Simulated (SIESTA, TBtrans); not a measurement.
# Transport through 1,2-ethanedithiolate between adatoms on two Au(111) faces, 3 x 3 cell, first of a series, part 4 of 4

The experiment to be met: the medium class of break-junction conductances of alkanedithiols on gold decays with β = 0.94 ± 0.05 per methylene group (Charge transport in single Au|alkanedithiol|Au junctions (2008), arXiv 0802.2407). Aim: the trend of the conductance over a series that starts from 1,2-ethanedithiolate between adatoms on two Au(111) faces, 3 x 3 cell. The current runs along the third cell vector; the first and last atoms are layers of the leads.

SIESTA 5.4.2 and TBtrans 5.4.2; LDA, numerical atomic orbitals (DZP, SZP on the leads), PseudoDojo norm-conserving files converted to PSML; Green functions with half-infinite leads (the session's first sound run).

So far, conductance (G₀): step 4 (T(E) at 0 V, 82 atoms, case carbon atoms 2) 0.0778; step 6 (85 atoms, case carbon atoms 3) 0.0577; step 8 (88 atoms, case carbon atoms 4) 0.0405.

## 9. Self-consistent junction, 0 V, 94 atoms, case carbon atoms 6

This step: LDA, numerical atomic orbitals (DZP, SZP on the leads), PseudoDojo norm-conserving files converted to PSML; periodic run of the junction (SIESTA 5.4.2).

System of this step: 1,6-hexanedithiolate between adatoms on two Au(111) faces, 3 x 3 cell. The cell holds 94 atoms: 74 Au, 2 S, 12 H and 6 C. Its edges and angles: a = 8.846 Å, b = 8.846 Å, c = 32.991 Å, α = 90.0°, β = 90.0°, γ = 60.0°. Regions: left electrode layer, 27 atoms (27 Au); scattering region, 40 atoms (20 Au, 2 S, 12 H and 6 C); right electrode layer, 27 atoms (27 Au). The structure's axis is c.

Changed here: carbon atoms 6.

The input, DEV.fdf:

```
SystemLabel DEV
NumberOfAtoms 94
NumberOfSpecies 4
%block ChemicalSpeciesLabel
  1 79 Au
  2 16 S
  3 1 H
  4 6 C
%endblock ChemicalSpeciesLabel
LatticeConstant 1.0 Ang
%block LatticeVectors
  8.845906 0.000000 0.000000
  4.422953 7.660779 0.000000
  0.000000 0.000000 32.991097
%endblock LatticeVectors
AtomicCoordinatesFormat Ang
%block AtomicCoordinatesAndAtomicSpecies
  0.000000 0.000000 1.203775 1
  1.474318 2.553593 1.203775 1
  2.948635 5.107186 1.203775 1
  2.948635 0.000000 1.203775 1
  4.422953 2.553593 1.203775 1
  5.897271 5.107186 1.203775 1
  5.897271 0.000000 1.203775 1
  7.371588 2.553593 1.203775 1
  8.845906 5.107186 1.203775 1
  1.474318 0.851198 3.611326 1
  2.948635 3.404791 3.611326 1
  4.422953 5.958384 3.611326 1
  4.422953 0.851198 3.611326 1
  5.897271 3.404791 3.611326 1
  7.371588 5.958384 3.611326 1
  7.371588 0.851198 3.611326 1
  8.845906 3.404791 3.611326 1
  10.320223 5.958384 3.611326 1
  2.948635 1.702395 6.018877 1
  4.422953 4.255988 6.018877 1
  5.897271 6.809581 6.018877 1
  5.897271 1.702395 6.018877 1
  7.371588 4.255988 6.018877 1
  8.845906 6.809581 6.018877 1
  8.845906 1.702395 6.018877 1
  10.320223 4.255988 6.018877 1
  11.794541 6.809581 6.018877 1
  4.422953 2.553593 8.185672 1
  3.594320 0.515036 9.010256 2
  1.911514 1.464941 10.431546 3
[... 58 atom lines left out ...]
  5.897271 1.702395 31.787322 1
  7.371588 4.255988 31.787322 1
  8.845906 6.809581 31.787322 1
  8.845906 1.702395 31.787322 1
  10.320223 4.255988 31.787322 1
  11.794541 6.809581 31.787322 1
%endblock AtomicCoordinatesAndAtomicSpecies
XC.Functional LDA
XC.Authors PW92
PAO.BasisSize DZP
PAO.EnergyShift 0.01 Ry
PAO.SplitNorm 0.15
Mesh.Cutoff 300 Ry
ElectronicTemperature 300 K
Spin non-polarized
MaxSCFIterations 200
SCF.MustConverge true
SCF.DM.Tolerance 0.0001
SCF.H.Tolerance 0.001 eV
SCF.Mixer.Method Pulay
SCF.Mixer.Weight 0.05
SCF.Mixer.History 10
WriteMullikenPop 1
%block PAO.BasisSizes
  Au SZP
%endblock PAO.BasisSizes
%block kgrid.MonkhorstPack
  4 0 0 0.0
  0 4 0 0.0
  0 0 2 0.0
%endblock kgrid.MonkhorstPack
%block TS.Elecs
  Left
  Right
%endblock TS.Elecs
%block TS.Elec.Left
  HS ELEC.TSHS
  chemical-potential Left
  semi-inf-direction -A3
  electrode-position 1
  bulk false
  Eta 0.0001 eV
  Out-of-core true
  tbt.Out-of-core false
%endblock TS.Elec.Left
%block TS.Elec.Right
  HS ELEC.TSHS
  chemical-potential Right
  semi-inf-direction +A3
  electrode-position end -1
  bulk false
  Eta 0.0001 eV
  Out-of-core true
  tbt.Out-of-core false
%endblock TS.Elec.Right
%block TS.ChemPots
  Left
  Right
%endblock TS.ChemPots
%block TS.ChemPot.Left
  mu V/2
  contour.eq
    begin
      C-Left
      T-Left
    end
%endblock TS.ChemPot.Left
%block TS.Contour.C-Left
  part circle
  from -130.0 eV + V/2 to -10 kT + V/2
  points 40
  method g-legendre
%endblock TS.Contour.C-Left
%block TS.Contour.T-Left
  part tail
  from prev to inf
  points 10
  method g-fermi
%endblock TS.Contour.T-Left
%block TS.ChemPot.Right
  mu -V/2
  contour.eq
    begin
      C-Right
      T-Right
    end
%endblock TS.ChemPot.Right
%block TS.Contour.C-Right
  part circle
  from -130.0 eV - V/2 to -10 kT - V/2
  points 40
  method g-legendre
%endblock TS.Contour.C-Right
%block TS.Contour.T-Right
  part tail
  from prev to inf
  points 10
  method g-fermi
%endblock TS.Contour.T-Right
TS.Elecs.Neglect.Principal true
TS.Contours.Eq.Pole 2.5 eV
%block TS.Contours.nEq
  neq
%endblock TS.Contours.nEq
%block TS.Contour.nEq.neq
  part line
  from -|V|/2 - 5 kT to |V|/2 + 5 kT
  delta 0.02 eV
  method mid-rule
%endblock TS.Contour.nEq.neq
SaveElectrostaticPotential true
DM.UseSaveDM true
SolutionMethod diagon
TS.HS.Save true
```

Atom lines that are left out differ too.

Started as:

```bash
$ OMP_NUM_THREADS=1 mpirun -n 8 siesta DEV.fdf > s3.scf0.out
```

What it wrote:

```text
[...]
initatomlists: Number of atoms, orbitals, and projectors:     94  1126  1994
siesta: k-grid: Number of k-points = 23
Attempting to read DM from file... Failed...
InitMesh: MESH = 80 x 80 x 360 = 2304000
[...]
iscf     Eharris(eV)        E_KS(eV)     FreeEng(eV)     dDmax    Ef(eV) dHmax(eV)
[...]
scf:   25  -298740.587163  -298740.587170  -298740.656354  0.000155 -2.993024  0.002008
   scf:   26  -298740.587157  -298740.587164  -298740.656356  0.000046 -2.992937  0.001757
   scf:   27  -298740.587162  -298740.587163  -298740.656356  0.000049 -2.992963  0.001228
   scf:   28  -298740.587162  -298740.587163  -298740.656357  0.000059 -2.992964  0.000656
[...]
SCF Convergence by DM+H criterion
max |DM_out - DM_in|         :     0.0000589140
max |H_out - H_in|      (eV) :     0.0006561641
SCF cycle converged after 28 iterations
siesta:         Total = -298740.587163
siesta:         Fermi =      -2.992964
dhscf: Vacuum level (max, mean) =    1.778544    1.286933 eV
Job completed
```

Run time: 21 min. Hardware: 8 MPI ranks of Arm Neoverse N1, shared host; peak memory 2.2 GiB.

The largest force on an atom between the electrode layers is 1.6 eV/Å, so this geometry lies well off its minimum at this level.

## 10. Transmission at zero bias, 94 atoms, case carbon atoms 6

This step: LDA, numerical atomic orbitals (DZP, SZP on the leads), PseudoDojo norm-conserving files converted to PSML; Hamiltonian of the periodic cell between leads' self-energies (TBtrans 5.4.2).

The input, TBT.fdf:

```
TS.Voltage 0 eV
TBT.HS DEV.TSHS
%block TBT.k
  4 0 0 0.0
  0 4 0 0.0
  0 0 1 0.0
%endblock TBT.k
%block TBT.Contour.line
  from -1.02 eV to 1.02 eV
  delta 0.04 eV
  method mid-rule
%endblock TBT.Contour.line
TBT.T.Bulk true
TBT.DOS.Gf true
TBT.T.Eig 3
TBT.Elecs.Eta 0.0001 eV
%include DEV.fdf
```

Started as:

```bash
$ OMP_NUM_THREADS=1 mpirun -n 8 tbtrans TBT.fdf > s3.tbt0.out
```

What it wrote:

```text
[set-up: chosen lines alone; mixer, timer, moment and ruler lines and repeats of a warning are left out throughout]
                           *  WELCOME TO TBtrans  *
reinit: Reading from file TBT.fdf
reinit: System Label: DEV
tbt: Number of transport k-points = 10
tbt: Electronic temperature (reference)             =  300.0000 K
tbt: No applied bias
tbt:           >> Electrodes <<
tbt: >> Left
tbt:   Chemical shift                               =    0.000000 eV
tbt:   Electronic temperature                       =  300.000000 K
[...]
tbt:   Electronic temperature                       =  300.000000 K
tbt:   Electrode self-energy imaginary Eta          =  0.1000E-03 eV
ts:              >> TBtrans contour <<
 Left principal cell is perfect!
 Right principal cell is perfect!
Region (40): [A]-device
  [ 28 -- 67 ]
  [ 1 -- 27 ]
  [ 28 -- 35 ]
  [ 68 -- 94 ]
  [ 50 -- 67 ]
Region (4): [TRI] device region
tbt: [memory] sum of electrode and sparse: 28.946 MB
tbt: Estimated file size of DEV.TBT.nc: 2.215 MB
[...]
Currents (ensure entire Fermi function window):
Left -> Right, V [V] / I [A]:  0.00000     V /  0.00000     A
Left -> Right, V [V] / P [W]:  0.00000     V /  0.00000     W
```

Elapsed: 8.3 min, on 8 MPI ranks; peak memory 0.8 GiB.

One spin. Table of transmission by energy, zero at the Fermi level:

energy (eV), transmission and a bar:
```
   -1.000     0.0193 ###########
   -0.960     0.0207 ############
   -0.880     0.0248 ###############
   -0.840     0.0279 ################
   -0.800     0.0319 ###################
   -0.720     0.0425 #########################
   -0.680     0.0478 ############################
   -0.640     0.0506 ##############################
   -0.560     0.0425 #########################
   -0.520     0.0339 ####################
   -0.440     0.0197 ###########
   -0.400     0.0151 #########
   -0.360     0.0118 #######
   -0.280     0.0083 #####
   -0.240     0.0074 ####
   -0.200     0.0068 ####
   -0.120     0.0078 ####
   -0.080     0.0068 ####
   -0.040     0.0052 ###
    0.000     0.0040 ##
    0.040     0.0032 ##
    0.080     0.0026 #
    0.120     0.0022 #
    0.200     0.0018 #
    0.240     0.0019 #
    0.280     0.0024 #
    0.360     0.0058 ###
    0.400     0.0052 ###
    0.440     0.0031 ##
    0.520     0.0014 
    0.560     0.0011 
    0.640     0.0009 
    0.680     0.0008 
    0.720     0.0007 
    0.800     0.0007 
    0.840     0.0006 
    0.880     0.0006 
    0.960     0.0006 
    1.000     0.0006
```

The conductance is 0.00420 G0, 0.054 times that of the case carbon atoms 2. At the Fermi level one eigenchannel carries it, with T = 0.0039 (means over the transverse mesh). The thermopower is positive, since T(E) falls through the Fermi level. By hand: Mott's formula S = −(π²k²T/3e) d ln T/dE has the factor 7.33 µV/K × eV at 300 K; T(−0.05 eV) = 0.005605 and T(+0.05 eV) = 0.003046 give a slope of -6.10 per eV and S ≈ 44.7 µV/K, against 41.5 from the full integral.

## 11. Self-consistent junction, 0 V, 100 atoms, case carbon atoms 8

This step: LDA, numerical atomic orbitals (DZP, SZP on the leads), PseudoDojo norm-conserving files converted to PSML; periodic run of the junction (SIESTA 5.4.2).

System of this step: 1,8-octanedithiolate between adatoms on two Au(111) faces, 3 x 3 cell. The cell holds 100 atoms: 74 Au, 2 S, 8 C and 16 H. Cell: a = 8.846 Å, b = 8.846 Å, c = 34.233 Å, α = 90.0°, β = 90.0°, γ = 60.0°. Regions: left electrode layer, 27 atoms (27 Au); scattering region, 46 atoms (20 Au, 2 S, 8 C and 16 H); right electrode layer, 27 atoms (27 Au). The structure's axis is c.

Changed here: carbon atoms 8.

DEV.fdf, as its differences from that of step 9:

```diff
@@ -1,3 +1,3 @@
 SystemLabel DEV
-NumberOfAtoms 94
+NumberOfAtoms 100
 NumberOfSpecies 4
@@ -6,4 +6,4 @@
   2 16 S
-  3 1 H
-  4 6 C
+  3 6 C
+  4 1 H
 %endblock ChemicalSpeciesLabel
@@ -13,3 +13,3 @@
   4.422953 7.660779 0.000000
-  0.000000 0.000000 32.991097
+  0.000000 0.000000 34.232872
 %endblock LatticeVectors
@@ -45,11 +45,11 @@
   4.422953 2.553593 8.185672 1
-  3.594320 0.515036 9.010256 2
-  1.911514 1.464941 10.431546 3
-[... 58 atom lines left out ...]
-  5.897271 1.702395 31.787322 1
-  7.371588 4.255988 31.787322 1
-  8.845906 6.809581 31.787322 1
-  8.845906 1.702395 31.787322 1
-  10.320223 4.255988 31.787322 1
-  11.794541 6.809581 31.787322 1
+  4.602533 0.306796 8.850449 2
+  4.075854 0.008443 10.562266 3
+[... 64 atom lines left out ...]
+  5.897271 1.702395 33.029097 1
+  7.371588 4.255988 33.029097 1
+  8.845906 6.809581 33.029097 1
+  8.845906 1.702395 33.029097 1
+  10.320223 4.255988 33.029097 1
+  11.794541 6.809581 33.029097 1
 %endblock AtomicCoordinatesAndAtomicSpecies
```

Atom lines that are left out differ too.

Started as:

```bash
$ OMP_NUM_THREADS=1 mpirun -n 8 siesta DEV.fdf > s4.scf0.out
```

What it wrote:

```text
[...]
initatomlists: Number of atoms, orbitals, and projectors:    100  1172  2030
siesta: k-grid: Number of k-points = 23
Attempting to read DM from file... Failed...
InitMesh: MESH = 80 x 80 x 360 = 2304000
[...]
iscf     Eharris(eV)        E_KS(eV)     FreeEng(eV)     dDmax    Ef(eV) dHmax(eV)
[...]
scf:   24  -299131.586327  -299131.586328  -299131.660393  0.000033 -2.957472  0.001800
   scf:   25  -299131.586330  -299131.586329  -299131.660394  0.000031 -2.957510  0.001087
   scf:   26  -299131.586329  -299131.586329  -299131.660395  0.000010 -2.957532  0.001103
   scf:   27  -299131.586327  -299131.586328  -299131.660395  0.000024 -2.957545  0.000741
[...]
SCF Convergence by DM+H criterion
max |DM_out - DM_in|         :     0.0000239154
max |H_out - H_in|      (eV) :     0.0007414243
SCF cycle converged after 27 iterations
siesta:         Total = -299131.586328
siesta:         Fermi =      -2.957545
dhscf: Vacuum level (max, mean) =    1.604700    0.984906 eV
Job completed
```

Elapsed: 23 min, on 8 MPI ranks; peak memory 2.2 GiB.

The largest force on an atom between the electrode layers is 1.9 eV/Å, so this geometry lies well off its minimum at this level.

## 12. Transmission at zero bias, 100 atoms, case carbon atoms 8

This step: LDA, numerical atomic orbitals (DZP, SZP on the leads), PseudoDojo norm-conserving files converted to PSML; Hamiltonian of the periodic cell between leads' self-energies (TBtrans 5.4.2).

TBT.fdf is that of step 10.

Started as:

```bash
$ OMP_NUM_THREADS=1 mpirun -n 8 tbtrans TBT.fdf > s4.tbt0.out
```

What it wrote:

```text
[set-up: chosen lines alone; mixer, timer, moment and ruler lines and repeats of a warning are left out throughout]
                           *  WELCOME TO TBtrans  *
reinit: Reading from file TBT.fdf
reinit: System Label: DEV
tbt: Number of transport k-points = 10
tbt: Electronic temperature (reference)             =  300.0000 K
tbt: No applied bias
tbt:           >> Electrodes <<
tbt: >> Left
tbt:   Chemical shift                               =    0.000000 eV
tbt:   Electronic temperature                       =  300.000000 K
[...]
tbt:   Electronic temperature                       =  300.000000 K
tbt:   Electrode self-energy imaginary Eta          =  0.1000E-03 eV
ts:              >> TBtrans contour <<
 Left principal cell is perfect!
 Right principal cell is perfect!
Region (46): [A]-device
  [ 28 -- 73 ]
  [ 1 -- 27 ]
  [ 28 -- 35 ]
  [ 74 -- 100 ]
  [ 56 -- 73 ]
Region (4): [TRI] device region
tbt: [memory] sum of electrode and sparse: 29.452 MB
tbt: Estimated file size of DEV.TBT.nc: 2.304 MB
[...]
Currents (ensure entire Fermi function window):
Left -> Right, V [V] / I [A]:  0.00000     V /  0.00000     A
Left -> Right, V [V] / P [W]:  0.00000     V /  0.00000     W
```

Wall time 8.3 min (8 MPI ranks); peak memory 0.8 GiB.

One spin. The transmission by energy, zero at the Fermi level:

energy (eV), log10 transmission and a bar from the least value:
```
   -1.000       -2.7 #############
   -0.920       -2.5 ################
   -0.880       -2.3 ##################
   -0.800       -1.9 #######################
   -0.720       -1.4 ############################
   -0.640       -1.3 ##############################
   -0.600       -1.4 #############################
   -0.520       -1.7 #########################
   -0.440       -2.1 ####################
   -0.360       -2.4 ################
   -0.320       -2.6 ###############
   -0.240       -2.8 #############
   -0.160       -2.9 ###########
   -0.120       -2.9 ###########
   -0.040       -3.0 #########
    0.000       -3.1 ########
    0.040       -3.2 #######
    0.120       -3.3 ######
    0.160       -3.4 #####
    0.240       -3.5 ####
    0.320       -3.3 ######
    0.360       -3.2 #######
    0.440       -3.3 ######
    0.520       -3.4 #####
    0.600       -3.5 ####
    0.640       -3.6 ###
    0.720       -3.6 ##
    0.800       -3.7 #
    0.880       -3.8 #
    0.920       -3.8 #
    1.000       -3.8
```

The conductance is 7.7e-4 G0, 0.0099 times that of the case carbon atoms 2. At the Fermi level one eigenchannel carries it, with T = 7.6e-4 (means over the transverse mesh). The thermopower is positive, since T(E) falls through the Fermi level. By hand: Mott's formula S = −(π²k²T/3e) d ln T/dE has the factor 7.33 µV/K × eV at 300 K; T(−0.05 eV) = 9.42e-4 and T(+0.05 eV) = 6.17e-4 give a slope of -4.23 per eV and S ≈ 31.0 µV/K, against 30.3 from the full integral.

## 13. The series together

Results by setting:

```csv
case,conductance (G₀),thermopower (μV/K)
carbon atoms 2,0.07776,101.6
carbon atoms 3,0.05769,13.31
carbon atoms 4,0.04051,125.2
carbon atoms 6,0.004200,41.54
carbon atoms 8,7.74e-4,30.30
```

The runs together. Table of transmission by energy, zero at the Fermi level:

```csv
energy (eV),carbon atoms 2,carbon atoms 3,carbon atoms 4,carbon atoms 6,carbon atoms 8
-1.000,0.107,0.719,0.0422,0.0193,0.00193
-0.920,0.103,0.691,0.0348,0.0225,0.00341
-0.800,0.0871,0.556,0.0284,0.0319,0.0132
-0.680,0.0782,0.371,0.0328,0.0478,0.0534
-0.600,0.0891,0.269,0.0501,0.0489,0.0433
-0.520,0.144,0.194,0.112,0.0339,0.0187
-0.400,0.764,0.123,0.802,0.0151,0.00531
-0.280,0.927,0.0867,0.894,0.00833,0.00214
-0.240,0.992,0.0803,0.988,0.00735,0.00175
-0.200,0.910,0.0758,0.843,0.00681,0.00152
-0.120,0.347,0.0691,0.206,0.00781,0.00121
0.000,0.0591,0.0577,0.0299,0.00396,7.6e-4
0.120,0.0255,0.0442,0.00765,0.00219,4.5e-4
0.200,0.0214,0.0391,0.00395,0.00175,3.3e-4
0.280,0.0283,0.0471,0.00270,0.00239,3.8e-4
0.400,0.0519,0.0561,0.00297,0.00518,5.8e-4
0.520,0.00664,0.0487,0.00126,0.00139,4.0e-4
0.600,0.00545,0.0429,9.2e-4,9.7e-4,3.1e-4
0.680,0.00494,0.0383,7.4e-4,8.0e-4,2.5e-4
0.800,0.00445,0.0332,5.9e-4,6.7e-4,2.0e-4
0.920,0.00413,0.0297,5.1e-4,5.9e-4,1.6e-4
1.000,0.00401,0.0280,4.8e-4,5.6e-4,1.5e-4
```

## 14. Trend over the series

This step: conductance over a series of junctions (SIESTA post-processed).

The members are gathered to read the trend.

Conductance against carbon atoms:

```csv
carbon atoms,"conductance (G0 = 2e²/h, a cell)"
2.00,0.0778
3.00,0.0577
4.00,0.0405
6.00,0.00420
8.00,7.7e-4
```

## 15. Summary of results

```
conductance, carbon atoms 2 : 0.0778 G₀
conductance, carbon atoms 8 : 7.7e-4 G₀
```

In words: The conductance goes from 0.0778 to 7.7e-4 G0 as the number of carbon atoms goes from 2 to 8, falling at every step. Past the first member it decays as exp(−βx) with β = 0.907 per carbon atom, though the points scatter about that line. By hand from the second and last members: ln(0.0577 / 7.7e-4) / (8 − 3) = 0.862. Against the measured β, the computed 0.91 lies within its range. The geometry stands as built, unrelaxed; at zero bias the first case bears forces up to 1.6 eV/Å on atoms away from the electrode layers. Semilocal functionals misplace molecular levels, as a rule towards the Fermi level. The lower face lies in the electrode layer itself, so the junction's own Hamiltonian is kept there and the leads enter by their self-energies alone. The transverse mesh and the energy step were not refined, so the conductance is not shown to be converged. Spin-orbit coupling is left out. Of the session's 19 records, 7 are not shown: repeated electrode runs and relaxations, cycles of the same form as earlier ones, some side tests of settings, or summaries that rest on unsound runs.

[Logs are printed without paths, hosts, clocks, repeated set-up lines and the standing remarks that a program may print on its own settings, such as how far it seeks lower states.]

[Hosts, paths, dates, database ids (printed as entryN), source tags and the programs' standing remarks are cut or masked in the printed files.]

[The hand estimate by Mott's formula is printed only where it lies within 25 % of the full integral.]
